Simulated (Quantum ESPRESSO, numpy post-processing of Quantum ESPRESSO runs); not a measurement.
# Pisarenko plot of n-type diamond at 600 K: density-of-states mass and Seebeck coefficient at heavy doping

A few Seebeck coefficients at known carrier densities can give the density-of-states mass of a semiconductor, and a straight line through them is a tempting way to reach heavier dopings. Here the method is tried on n-type diamond at 600 K, with four computed values to fit and two heavier dopings withheld. The first attempt at a prediction contains an error, which is found and corrected further on.

## From the Boltzmann equation to a straight line

For electrons of energy E above the band edge, the linearised Boltzmann equation gives

|S| = (1/eT) ∫ σ(E)(E − μ)(−∂f/∂E) dE / ∫ σ(E)(−∂f/∂E) dE

Here f is the Fermi function, μ the chemical potential, and σ(E) the product of relaxation time, squared velocity and density of states. The sign of S, negative for electrons, is dropped. Holes are neglected because the gap is wide.

Two approximations enter now. The relaxation time is constant, and the band is parabolic, so that σ(E) ∝ E^(3/2). This also holds for the sum over diamond's six equivalent ellipsoidal valleys. With η = μ/k_BT, integration by parts gives

|S| = (k_B/e) [(5/3) F_{3/2}(η)/F_{1/2}(η) − η]

F_j(η) = ∫₀^∞ t^j dt / (exp(t − η) + 1)

The carrier density is n = N (2/√π) F_{1/2}(η), with

N = 2 (2π m_d k_BT/h²)^(3/2)

Far from degeneracy the ratio of integrals is 3/2 and η = ln(n/N), so

|S| = (k_B/e) [5/2 − ln(n/N)]

This is the Pisarenko line, with slope −k_B/e in ln n. To the next order in x = n/N, η = ln x + x/√8, and the term 5/2 becomes (5/2)(1 + x/2^(5/2)). Hence

|S| = (k_B/e) [5/2 − ln x + c x]

c = 5/2^(7/2) − 1/√8 = 0.0884

## The fitted line

The Seebeck coefficients come from a constant-relaxation-time calculation on PBE bands. Starting structures of one or more of the runs came from the Crystallography Open Database.

| quantity | symbol | value | unit | origin |
| --- | --- | --- | --- | --- |
| temperature | T | 600 | K | setting of the series |
| first withheld doping | n_1^* | 3.0×10²⁰ | cm⁻³ | setting of the series |
| second withheld doping | n_2^* | 1.0×10²¹ | cm⁻³ | setting of the series |
| ∣S∣ at the lightest fitted doping, 3×10¹⁸ cm⁻³ | ∣S_0∣ | 558.8 | µV/K | computed [1] |

[1] Computed: Quantum ESPRESSO runs, post-processed, DFT PBE, scalar-relativistic, plane waves, GBRV ultrasoft pseudopotentials.

Constants: k_B = 8.6173×10⁻⁵ eV/K; m_0 = 9.1094×10⁻³¹ kg; h = 6.6261×10⁻³⁴ J s; k_B = 1.3806×10⁻²³ J/K.

With X = ln(n/10¹⁸ cm⁻³), least squares needs the following sums.

Fitted rows, X = ln(n/10¹⁸ cm⁻³); u = X less its mean, w = |S| less its mean; the sums of the last two columns are S_xx and S_xy (computed: Quantum ESPRESSO runs, post-processed, DFT PBE, scalar-relativistic, plane waves, GBRV ultrasoft pseudopotentials):

| n (cm⁻³) | X | ∣S∣ (µV/K) | u | w | u² | u·w |
| --- | --- | --- | --- | --- | --- | --- |
| 3×10¹⁸ | 1.099 | 558.8 | −1.7530 | 149.28 | 3.0730 | −261.69 |
| 1×10¹⁹ | 2.303 | 455.5 | −0.5490 | 45.98 | 0.3014 | −25.24 |
| 3×10¹⁹ | 3.401 | 361.9 | 0.5490 | −47.62 | 0.3014 | −26.14 |
| 1×10²⁰ | 4.605 | 261.9 | 1.7530 | −147.62 | 3.0730 | −258.78 |
| sum | 11.408 | 1638.1 |  |  | 6.7488 | −571.85 |
| mean | 2.8520 | 409.52 |  |  |  |  |

The slope and the intercept are

b = S_xy/S_xx = −571.85/6.7488 = −84.73 µV/K

a = 409.52 + 84.73 × 2.8520 = 651.17 µV/K

Residuals of the line, |S| less (intercept + slope × X) (arithmetic):

| X | ∣S∣ | line | residual |
| --- | --- | --- | --- |
| 1.099 | 558.8 | 558.05 | 0.75 |
| 2.303 | 455.5 | 456.04 | −0.54 |
| 3.401 | 361.9 | 363.00 | −1.10 |
| 4.605 | 261.9 | 260.99 | 0.91 |

The root of the sum of squared residuals divided by 4 − 2 is s = 1.2 µV/K. The residuals are positive at both ends and negative between: the points bend upwards, as the term c x requires.

## The mass

The limit law holds best at the lightest fitted doping, so N is taken from that row rather than from the intercept.

k_B/e = 8.6173×10⁻⁵ × 10⁶ = 86.17 µV/K

N = n exp(e|S_0|/k_B − 5/2) = 3×10¹⁸ × exp(558.8/86.17 − 2.5) = 1.61×10²⁰ cm⁻³

In SI units N is 1.61×10²⁶ m⁻³, and

m_d = (h²/2πk_BT) (N/2)^(2/3)

m_d/m_0 = (6.6261×10⁻³⁴)² × (1.61×10²⁶/2)^(2/3) / (2π × 1.3806×10⁻²³ × 600 × 9.1094×10⁻³¹) = 1.73

The factor h²/k_BT has the unit kg m², and N^(2/3) supplies m⁻², leaving a mass. It counts all six valleys together; dividing by 6^(2/3) leaves roughly half a free-electron mass per valley.

Mass that the same recipe gives from each fitted row (a rise at the heaviest rows holds the degeneracy that the recipe omits) (arithmetic):

| n (cm⁻³) | m_d (m₀) |
| --- | --- |
| 3×10¹⁸ | 1.73 |
| 1×10¹⁹ | 1.73 |
| 3×10¹⁹ | 1.75 |
| 1×10²⁰ | 1.80 |

The rise in the heavier rows is mostly an artefact of the limit law. Leaving out c x multiplies the apparent mass by exp(2c x/3), about 4 % at the heaviest row, where x is about 0.6. That accounts for most of the rise.

## First prediction from the line

The first withheld doping is n_1^* = 3.0×10²⁰ cm⁻³. Counting decades from 10¹⁸ cm⁻³ along the fitted line gives

|S_1|_line = 651.17 − 84.73 × log₁₀(3.0×10²⁰/10¹⁸) = 441.3 µV/K

## A check against the neighbouring rows

This cannot be right. The line falls with doping, yet the prediction lies above the 261.9 µV/K of the lighter doping 1×10²⁰ cm⁻³. The fitted rows at 3×10¹⁸ and 3×10¹⁹ cm⁻³, one decade apart, differ by nearly 200 µV/K, far more than the 84.73 µV/K per decade just used. Two lighter members of the series, not used in the fit, show the same.

Further members of the series, neither fitted nor withheld (lighter or heavier dopings) (computed: Quantum ESPRESSO runs, post-processed, DFT PBE, scalar-relativistic, plane waves, GBRV ultrasoft pseudopotentials):

| n (cm⁻³) | ∣S∣ (µV/K) |
| --- | --- |
| 1×10¹⁷ | 851.8 |
| 1×10¹⁸ | 653.4 |

They too differ by nearly 200 µV/K over a decade. The fault is the logarithm: b is the slope per unit of ln n, and a decade holds 2.303 such units. Divided by 2.303, the drop between the two light rows is k_B/e within rounding. With the natural logarithm,

|S_1|_line = 651.17 − 84.73 × ln(3.0×10²⁰/10¹⁸) = 167.9 µV/K

|S_2|_line = 651.17 − 84.73 × ln(1.0×10²¹/10¹⁸) = 65.9 µV/K

## Adding degeneracy

At the first withheld doping x_1 = 3.0×10²⁰/1.61×10²⁰ = 1.863, and

|S_1|_corr = 86.17 × [2.5 − ln 1.863 + 0.0884 × 1.863] = 176.0 µV/K

At the second, x_2 = 1.0×10²¹/1.61×10²⁰ = 6.21, and

|S_2|_corr = 86.17 × [2.5 − ln 6.21 + 0.0884 × 6.21] = 105 µV/K

An expansion for small x has no claim to accuracy at 6.21, so the full integrals are needed as well. The condition (2/√π) F_{1/2}(η) = 6.21 is solved by evaluating the integral by quadrature and halving an interval that starts at η = 3 and 5. The root is η_2 = 3.86.

Fermi integrals at that η (arithmetic):

| j | F_j(η) |
| --- | --- |
| 1/2 | 5.502 |
| 3/2 | 16.44 |

|S_2|_par = 86.17 × [(5/3) × 16.44/5.502 − 3.86] = 96.5 µV/K

## What the comparison shows

| quantity | by hand | reference | unit | hand value less reference |
| --- | --- | --- | --- | --- |
| ∣S∣ at 3×10²⁰ cm⁻³, fitted line | 167.9 | 177.1 (a) | µV/K | −9.2 (−5.2 %) |
| the same, with the degeneracy term | 176.0 | 177.1 (a) | µV/K | −1.1 (−0.6 %) |
| ∣S∣ at 1×10²¹ cm⁻³, fitted line | 65.9 | 99.5 (a) | µV/K | −33.6 (−34 %) |
| the same, with the degeneracy term | 105 | 99.5 (a) | µV/K | +5.5 (+5.5 %) |
| the same, parabolic band with the full integrals | 96.5 | 99.5 (a) | µV/K | −3.0 (−3.0 %) |
| size of the slope: k_B/e against the fitted one | 86.17 | 84.73 (b) | µV/K | +1.4 (+1.7 %) |

(a) Full calculation of the withheld doping, by Quantum ESPRESSO runs, post-processed, DFT PBE, scalar-relativistic, plane waves, GBRV ultrasoft pseudopotentials.

(b) The fit above.

The references are computed values from the same series as the fitted rows, with the same constant relaxation time. The comparison therefore tests the treatment of degeneracy and the parabolic band, not the scattering in real diamond.

The fitted slope is slightly too shallow because of degeneracy. The term c x lifts the heaviest fitted row by about 5 µV/K, and that row enters the slope with a weight u/S_xx of about a quarter. This explains more than 1 µV/K of the 1.4 µV/K difference. The limiting slope itself says nothing about diamond: for any band shape, when n ∝ exp(η), the mean energy carried no longer depends on doping. The information on the material is in the mass.

At the heavier withheld doping the straight line is too low by 33.6 µV/K, of which the full integrals recover about 31 µV/K. Degeneracy is thus shown to be the main cause. The line would even cross zero near 2×10²¹ cm⁻³, which a parabolic band never does.

The first correction overshoots the full parabolic result by 8.5 µV/K, and the parabolic band's own shortfall of 3.0 µV/K hides part of that. At the lighter withheld doping the same cancellation is likely. The first omitted term scales as x², which makes the overshoot there roughly 1 µV/K, so a full parabolic band would probably miss by about 2 µV/K rather than 1.1.

The remaining shortfall may come from valleys whose density of states grows faster than √E. At η_2 the Fermi level is about 0.2 eV above the band edge, and a mass about 4 % larger would suffice. The full calculation supports this cause: at light doping, the mass read from its |S| rises by roughly 5 % between 300 and 900 K, as the electrons reach higher into the valleys.

For a real crystal the larger doubts lie elsewhere. Acoustic-phonon scattering replaces 5/2 by 2, lowering the line by about 43 µV/K; reading such data with 5/2 would make the mass too small by a factor of about 1.4. Ionised impurities replace 5/2 by 4 and raise the line. Phonon drag, left out here, can add to |S| in so stiff a lattice. Donors in diamond are also deep, so n must be the density of free electrons, not that of dopant atoms, and the rigid bands assumed here become doubtful at the heaviest dopings.

Measured cost of this study's runs, whether or not they are used above (Quantum ESPRESSO's pw.x, C, 2 atoms), all on 8 MPI ranks of Arm Neoverse V2, shared host:

| run | level | k-mesh | cutoff | dense mesh | runs | wall time |
| --- | --- | --- | --- | --- | --- | --- |
| relaxation of atoms | PBE | 8×8×8 | 82 Ry | – | 2 | 2.3 to 2.4 s each |
| relaxation of atoms | LDA | 8×8×8 | 82 Ry | – | 2 | 2.2 s each |
| relaxation of atoms | PBEsol | 8×8×8 | 82 Ry | – | 2 | 2.3 to 2.5 s each |
| SCF | PBE | 12×12×12 | 45 Ry | – | 1 | 1.1 s |
| states at fixed density | PBE | 24×24×24 | 45 Ry | 24×24×24 | 1 | 2.4 s |

Each time is that of one step. Some steps read the files of earlier runs, which need not all be listed here.

[This study's Quantum ESPRESSO runs used version 7.5.]
